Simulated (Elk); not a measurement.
# CaCoS3: moments or none, part 2 of 3

Wanted: the moments of CaCoS3 and the energy gained by spin polarisation.

Elk 11.2.3 (patched build); PBEsol with U = 5.28 eV, J = 0.90 eV on Co d; all-electron APW+lo, Dirac cores, scalar-relativistic bands.

So far. Step 2 (Run 1 (ferro +)): After 67 cycles the largest moment stands at 0.192 μB.

## (3) Order 2, typed as no spin polarisation

This run holds no moments, which gives a state to set the others against.

Contents of elk.in:

```
tasks
  0

xctype
  22

rgkmax
  7.0

nempty
  14

swidth
  0.005

epsengy
  1e-05

maxscl
  100

lmaxi
  2

sppath
  './'

avec
  7.29021945865 0.00000000000 0.00000000000
  0.00000000000 7.29021945865 0.00000000000
  0.00000000000 0.00000000000 7.29021945865

atoms
  3
  'Ca.in'
  1
  0.0000000000 0.0000000000 0.0000000000   0.000000 0.000000 0.000000
  'Co.in'
  1
  0.5000000000 0.5000000000 0.5000000000   0.000000 0.000000 0.000000
  'S.in'
  3
  0.0000000000 0.5000000000 0.5000000000   0.000000 0.000000 0.000000
  0.5000000000 0.0000000000 0.5000000000   0.000000 0.000000 0.000000
  0.5000000000 0.5000000000 0.0000000000   0.000000 0.000000 0.000000

ngridk
  6 6 6

dft+u
  1 1
  2 2 0.194036 0.033074
```

Run with:

```bash
$ OMP_NUM_THREADS=4 elk
```

Numbers of over 12 decimals in the logs are rounded to 6 here.

Log:

```text
Warning(linengy): could not find 1 linearisation energies in s.c. loop 1
Warning(linengy): could not find 1 linearisation energies in s.c. loop 2
Warning(linengy): could not find 1 linearisation energies in s.c. loop 3
Warning(linengy): could not find 1 linearisation energies in s.c. loop 4
Warning(linengy): could not find 1 linearisation energies in s.c. loop 5
Warning(linengy): could not find 1 linearisation energies in s.c. loop 6
Warning(linengy): could not find 1 linearisation energies in s.c. loop 7
Warning(linengy): could not find 1 linearisation energies in s.c. loop 8
Warning(linengy): could not find 1 linearisation energies in s.c. loop 9
Warning(linengy): could not find 1 linearisation energies in s.c. loop 10
Warning(linengy): could not find 1 linearisation energies in s.c. loop 11
Warning(linengy): could not find 1 linearisation energies in s.c. loop 12
Warning(linengy): could not find 1 linearisation energies in s.c. loop 13
Warning(linengy): could not find 1 linearisation energies in s.c. loop 14
Warning(linengy): could not find 1 linearisation energies in s.c. loop 15
Warning(linengy): could not find 1 linearisation energies in s.c. loop 16
Warning(linengy): could not find 1 linearisation energies in s.c. loop 17
Warning(linengy): could not find 1 linearisation energies in s.c. loop 18
Warning(linengy): could not find 1 linearisation energies in s.c. loop 19
Warning(linengy): could not find 1 linearisation energies in s.c. loop 20
Warning(linengy): could not find 1 linearisation energies in s.c. loop 21
Warning(linengy): could not find 1 linearisation energies in s.c. loop 22
Warning(linengy): could not find 1 linearisation energies in s.c. loop 23
Warning(linengy): could not find 1 linearisation energies in s.c. loop 24
Warning(linengy): could not find 1 linearisation energies in s.c. loop 25
Warning(linengy): could not find 1 linearisation energies in s.c. loop 26
Warning(linengy): could not find 1 linearisation energies in s.c. loop 27
Warning(linengy): could not find 1 linearisation energies in s.c. loop 28
Warning(gndstate): core states of species 2 leak from the muffin-tin :   0.7733579945E-02
Warning(gndstate): core states of species 3 leak from the muffin-tin :   0.1771939340E-02
Warning(gndstate): forces or DFT+U at lmaxo under 8 : 6
  [figures from our tests cut]: type lmaxo 8 and lmaxapw 10

--- INFO.OUT ---
┌─────────────────────────┐
│ Elk code version 11.2.3 │
└─────────────────────────┘

All units are atomic (Hartree, Bohr, etc.)

┌─────────────────────────────────────────────────┐
│ Ground-state run starting from atomic densities │
└─────────────────────────────────────────────────┘

Lattice vectors :
   7.290219459       0.000000000       0.000000000
   0.000000000       7.290219459       0.000000000
   0.000000000       0.000000000       7.290219459

Species : 1 (Ca)
 parameters loaded from : Ca.in
 name : calcium
 nuclear charge    :   -20.00000000
 electronic charge :    20.00000000
 atomic mass :    73057.72475
 muffin-tin radius :    2.400000000
 number of radial points in muffin-tin :    993
 inner part over the whole radius :   0.9970789793E-02
 number on inner part of muffin-tin    :    698
 approximate nuclear radius :   0.6614485811E-04
 number of mesh points to nuclear radius :    321
 atomic positions (lattice), magnetic fields (Cartesian) :
  1 :   0.00000000  0.00000000  0.00000000    0.00000000  0.00000000  0.00000000

Species : 2 (Co)
 parameters loaded from : Co.in
 name : cobalt
 nuclear charge    :   -27.00000000
 electronic charge :    27.00000000
 atomic mass :    107428.6517
 muffin-tin radius :    1.875709424
 number of radial points in muffin-tin :    993
 inner part over the whole radius :   0.9947174947E-02
 number on inner part of muffin-tin    :    696
 approximate nuclear radius :   0.7243775530E-04
 number of mesh points to nuclear radius :    338
 atomic positions (lattice), magnetic fields (Cartesian) :
  1 :   0.50000000  0.50000000  0.50000000    0.00000000  0.00000000  0.00000000

Species : 3 (S)
 parameters loaded from : S.in
 name : sulphur
 nuclear charge    :   -16.00000000
 electronic charge :    16.00000000
 atomic mass :    58450.91931
 muffin-tin radius :    1.719400305
 number of radial points in muffin-tin :    793
 inner part over the whole radius :   0.9874417601E-02
 number on inner part of muffin-tin    :    550
 approximate nuclear radius :   0.6195814986E-04
 number of mesh points to nuclear radius :    255
 atomic positions (lattice), magnetic fields (Cartesian) :
  1 :   0.00000000  0.50000000  0.50000000    0.00000000  0.00000000  0.00000000
  2 :   0.50000000  0.00000000  0.50000000    0.00000000  0.00000000  0.00000000
  3 :   0.50000000  0.50000000  0.00000000    0.00000000  0.00000000  0.00000000

Total number of atoms per unit cell :    5
Total muffin-tin volume :    149.4253066
 ratio of muffin-tin to unit cell volume :   0.3856580039

Spin treatment :
 spin-unpolarised

Number of Bravais lattice symmetries :   48
Number of crystal symmetries         :   48
Crystal has inversion symmetry
Real symmetric eigensolver will be used

k-point grid :      6     6     6
k-point offset :    0.000000000       0.000000000       0.000000000
k-point set is reduced with full crystal symmetry group
Total number of k-points :       20

Muffin-tin radius times maximum |G+k| :    7.000000000
 using average radius
Maximum |G+k| for APW functions       :    3.710020420
Maximum (1/2)|G+k|²                   :    6.882125758
Maximum |G| for potential and density :    12.00000000
Constant for pseudocharge density :    7
 order of it for each species :   14  14  14
 order of it for pair densities of each species (exact exchange by exxq0 0: 14) :   14   9   7
Radial integration step length :    1

G-vector grid sizes :     28    28    28
Number of G-vectors :    11123

Maximum angular momentum used for
 APW functions            :    8
 outer part of muffin-tin :    6
 inner part of muffin-tin :    2

Number of empty states         :     70
Total number of valence states :     92
Total number of core states    :     52

Third-order local-orbitals added for an l without core states : T
Total number of local-orbitals :     45

Exchange-correlation functional :     22     0     0
 PBEsol, Phys. Rev. Lett. 100, 136406 (2008)
 gradient requirement :    1
 generalised gradient approximation (GGA)

DFT+U calculation
 fully localised limit (FLL)
 see Phys. Rev. B 52, R5467 (1995)
 species : 2 (Co), l = 2, U =   0.19403600, J =   0.03307400

Smearing type :    3
 Fermi-Dirac
Smearing width :   0.5000000000E-02
Effective electronic temperature (K) :    1578.875124

Mixing type :    3
 Broyden mixing, J. Phys. A: Math. Gen. 17, L317 (1984)

Kohn-Sham potential initialised from atomic data

┌──────────────────────────────┐
│ Self-consistent loop started │
└──────────────────────────────┘

┌─────────────────┐
│ Loop number : 1 │
└─────────────────┘

Energies :
 Fermi                       :     0.347483
 sum of occupied eigenvalues :     -1856.1250402623
 electron kinetic            :      3305.5162004729
 core electron kinetic       :      3077.3775446157
 Coulomb                     :     -6404.0014917575
 Coulomb potential           :     -4915.5553593645
 nuclear-nuclear             :     -583.67888019416
 electron-nuclear            :     -6741.3203604829
 Hartree                     :      920.99774891956
 Madelung                    :     -3946.2238120752
 xc potential                :     -246.08588137066
 exchange                    :     -165.50424850598
 correlation                 :     -4.757911
 DFT+U                       :     0.472960
 electron entropic           :    -0.54936818538369E-02
 total energy                :     -3268.2799845913

Density of states at Fermi energy :    66.71653846
 (states/Hartree/unit cell)

Estimated indirect band gap :   0.3848997978E-02
 from k-point 8 to k-point 3
Estimated direct band gap   :   0.2141814987E-01
 at k-point 5

Charges :
 core                        :    52.00000000
 valence                     :    43.00000000
 interstitial                :    11.26725715
 muffin-tins (core leakage)
  species : 1 (Ca)
   atom 1                    :    18.33350615     ( -0.1979760711E-06)
  species : 2 (Co)
   atom 1                    :    26.28813848     (  0.7658462643E-02)
  species : 3 (S)
   atom 1                    :    13.03703274     (  0.1799094261E-02)
   atom 2                    :    13.03703274     (  0.1799094261E-02)
   atom 3                    :    13.03703274     (  0.1799094261E-02)
 total in muffin-tins        :    83.73274285
 total calculated charge     :    94.98678337
 total charge                :    95.00000000
 error                       :   0.1321662842E-01

[... earlier loops left out ...]

┌──────────────────┐
│ Loop number : 28 │
└──────────────────┘

Energies :
 Fermi                       :     0.484967
 sum of occupied eigenvalues :     -1843.0768362328
 electron kinetic            :      3301.7069694739
 core electron kinetic       :      3077.1139474106
 Coulomb                     :     -6399.5524025241
 Coulomb potential           :     -4922.7834420492
 nuclear-nuclear             :     -583.67888019416
 electron-nuclear            :     -6725.0903824041
 Hartree                     :      909.21686007416
 Madelung                    :     -3938.1606814995
 xc potential                :     -222.00036365743
 exchange                    :     -165.00329188154
 correlation                 :     -4.750377
 DFT+U                       :     0.417218
 electron entropic           :    -0.68738774619587E-02
 total energy                :     -3267.1887574982

Density of states at Fermi energy :    84.99308705
 (states/Hartree/unit cell)

Estimated indirect band gap :   0.3978961482E-02
 from k-point 6 to k-point 7
Estimated direct band gap   :   0.6077845393E-02
 at k-point 6

Charges :
 core                        :    52.00000000
 valence                     :    43.00000000
 interstitial                :    11.63497113
 muffin-tins (core leakage)
  species : 1 (Ca)
   atom 1                    :    18.37686582     ( -0.1982185758E-06)
  species : 2 (Co)
   atom 1                    :    25.65735040     (  0.7733579945E-02)
  species : 3 (S)
   atom 1                    :    13.11027088     (  0.1771939340E-02)
   atom 2                    :    13.11027088     (  0.1771939340E-02)
   atom 3                    :    13.11027088     (  0.1771939340E-02)
 total in muffin-tins        :    83.36502887
 total calculated charge     :    94.98679441
 total charge                :    95.00000000
 error                       :   0.1320558646E-01

┌──────────────────────────────┐
│ Self-consistent loop stopped │
└──────────────────────────────┘

Warning : core states of species 2 leak from the muffin-tin :   0.7733579945E-02

Warning : core states of species 3 leak from the muffin-tin :   0.1771939340E-02

Warning : forces or DFT+U at lmaxo under 8 : 6

Wrote STATE.OUT
```

It took 52 s on 4 threads of Arm Neoverse V1, shared host; peak memory 0.27 GiB.

Numbers from this step:

| Item | Value |
| --- | --- |
| density of states at the Fermi level | 3.123 states/eV/cell |
| final state | non-magnetic (no spin polarisation) |

It lies 0.941 meV a seeded atom over the first start.

## (4) A faulty input

A slip in the input shows what the program catches and what it lets pass.

Contents of elk.in:

```
tasks
  0

xctype
  22

rgkmax
  7.0

nempty
  0

swidth
  0.005

reducebf
  0.6

epsengy
  1e-05

maxscl
  100

lmaxi
  2

spinpol
  .true.

sppath
  './'

avec
  7.29021945865 0.00000000000 0.00000000000
  0.00000000000 7.29021945865 0.00000000000
  0.00000000000 0.00000000000 7.29021945865

atoms
  3
  'Ca.in'
  1
  0.0000000000 0.0000000000 0.0000000000   0.000000 0.000000 0.000000
  'Co.in'
  1
  0.5000000000 0.5000000000 0.5000000000   0.000000 0.000000 -0.300000
  'S.in'
  3
  0.0000000000 0.5000000000 0.5000000000   0.000000 0.000000 0.000000
  0.5000000000 0.0000000000 0.5000000000   0.000000 0.000000 0.000000
  0.5000000000 0.5000000000 0.0000000000   0.000000 0.000000 0.000000

ngridk
  6 6 6

dft+u
  1 1
  2 2 0.194036 0.033074
```

Run with:

```bash
$ OMP_NUM_THREADS=4 elk
```

Log:

```text
┌─────────────────────────────────┐
│ Elk code version 11.2.3 started │
└─────────────────────────────────┘

Error(readinput): nempty <= 0 :    0.000000000
```

Run time: 0.01 s. Hardware: 4 threads; peak memory 0.05 GiB.

The run ended with an error.

The fault put into the input: no empty states.

Spin-polarised states are built from the spinless ones, so without empty states the majority spin has nowhere to go; ten or more an atom are usual.

## (5) Energies of the orders

These are free energies at a smearing of 0.136 eV, so its entropy term is in the differences. They are divided by the number of seeded atoms, so that cells of unlike size compare.

Orders:

```tsv
start	final state	typed order kept	energy over the lowest (meV a seeded atom)	largest sphere moment (μB)	net moment (μB a primitive cell)	DOS at the Fermi level (states/eV a primitive cell)	mesh matched	CPU time (s)
ferro +	ferromagnetic	yes	0	0.1918	0.2252	2.909	yes	1404
no spin polarisation	non-magnetic	-	0.9405	0	0	3.123	yes	202.5
```

[end of part 2 of 3]

[Logs and program files are shortened in this print: banners, set-up blocks, solver, clock and traceback lines can be left out without a mark of their own.]

[Logs are printed without paths, hosts, clocks, repeated set-up lines and the standing remarks that a program may print on its own settings, such as how far it seeks lower states.]

[Hosts, paths, dates, database ids (printed as entryN), source tags and the programs' standing remarks are cut or masked in the printed files.]

[Where a cell is said to come from a database of computed structures, the database is the Materials Project.]
